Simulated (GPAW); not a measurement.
The Li K edge of atom 7 in LiCuO2 (Pnnm), with 2 O at 2.15 Å and 4 O at 2.22 Å (distorted octahedral, site symmetry 2/m), was computed in 3 ways: excited-electron core hole (neutral cell), full core hole (charged cell) and no core hole. Program and functional: GPAW, LDA, Gaussian full width 0.9 eV up to 4 eV, rising linearly to 3.5 eV at 25 eV; cells of 8 and 16 atoms (the run without a hole in the smaller).

Each run is counted from its own lowest empty level or Fermi level and scaled to a mean of 1 over its first 20 eV.

```csv
E (eV),run 1,run 2,run 3
-2.0,0.00,0.00,0.00
-1.0,0.00,0.00,0.00
0.0,0.07,0.06,0.07
1.0,0.02,0.06,0.04
2.0,0.00,0.00,0.00
3.0,0.00,0.00,0.00
4.0,0.00,0.11,0.03
5.0,0.03,2.04,1.10
6.0,0.25,4.11,3.92
7.0,0.92,2.41,3.08
8.0,1.04,1.44,1.53
9.0,0.92,1.73,1.62
10.0,1.17,1.52,1.70
11.0,1.87,0.98,1.11
12.0,2.02,0.88,0.87
13.0,1.75,0.96,0.91
14.0,1.50,0.95,0.97
15.0,1.68,0.80,0.86
16.0,2.16,0.63,0.70
17.0,1.99,0.46,0.53
18.0,1.31,0.36,0.40
19.0,0.89,0.31,0.33
20.0,0.70,0.29,0.30
21.0,0.57,0.29,0.29
22.0,0.48,0.31,0.30
23.0,0.45,0.33,0.33
24.0,0.45,0.35,0.34
25.0,0.45,0.35,0.35
26.0,0.44,0.39,0.38
27.0,0.43,0.44,0.43
28.0,0.43,0.50,0.49
29.0,0.45,0.54,0.53
30.0,0.47,0.55,0.55
31.0,0.50,0.56,0.56
32.0,0.53,0.56,0.57
```

Which run is which?

Run 1: no core hole (area from −2 to 6 eV 0.2, main maxima 7.6 eV (1.07), 11.7 eV (2.05) and 16.3 eV (2.21)). Run 2: excited-electron core hole (neutral cell) (area from −2 to 6 eV 4.3, main maxima 6.0 eV (4.11), 9.3 eV (1.78) and 13.5 eV (0.98)). Run 3: full core hole (charged cell) (area from −2 to 6 eV 3.1, main maxima 6.3 eV (4.15), 9.6 eV (1.78) and 13.9 eV (0.98)). With each curve scaled to its own mean, the area from −2 to 6 eV with the hole is 4.3 against 0.2, and the centre of weight from −1 to 20 eV moves by -4.0 eV: the hole pulls the absorber's empty states down.

Wall times in the study that this comes from, which may hold more runs than are used here (GPAW, LDA, spin-polarised, LiCuO2, cutoff 500 eV), all on 4 MPI ranks of Intel Xeon Platinum 8488C (Sapphire Rapids), shared host:

| run | atoms | k-mesh | spectrum's k-mesh | empty bands | core hole | wall time |
| --- | --- | --- | --- | --- | --- | --- |
| SCF | 8 | 4×4×7 | – | – | – | 35 s |
| core-level spectrum | 8 | 4×4×7 | 3×3×5 | 48 | – | 46 s |
| core-level spectrum | 16 | 3×3×3 | 4×4×4 | 93 | FCH | 3.4 min |
| core-level spectrum | 16 | 3×3×3 | 4×4×4 | 93 | XCH | 3.1 min |

[Banner, clock and machine lines of the logs are left out without a mark of their own.]

[Logs are printed without paths, hosts, clocks, repeated set-up lines and the standing remarks that a program may print on its own settings, such as how far it seeks lower states.]

[Hosts, paths, dates, database ids (printed as entryN), source tags and the programs' standing remarks are cut or masked in the printed files.]

[Lists of maxima count a maximum above −3 eV only where it reaches 4 % of the highest in the window and stands out from its surroundings by 2 % of it (1.5 % where it reaches 55 %); shoulders and weaker maxima are passed over, and of the rest the first, up to two pre-edge ones and the few strongest are named.]
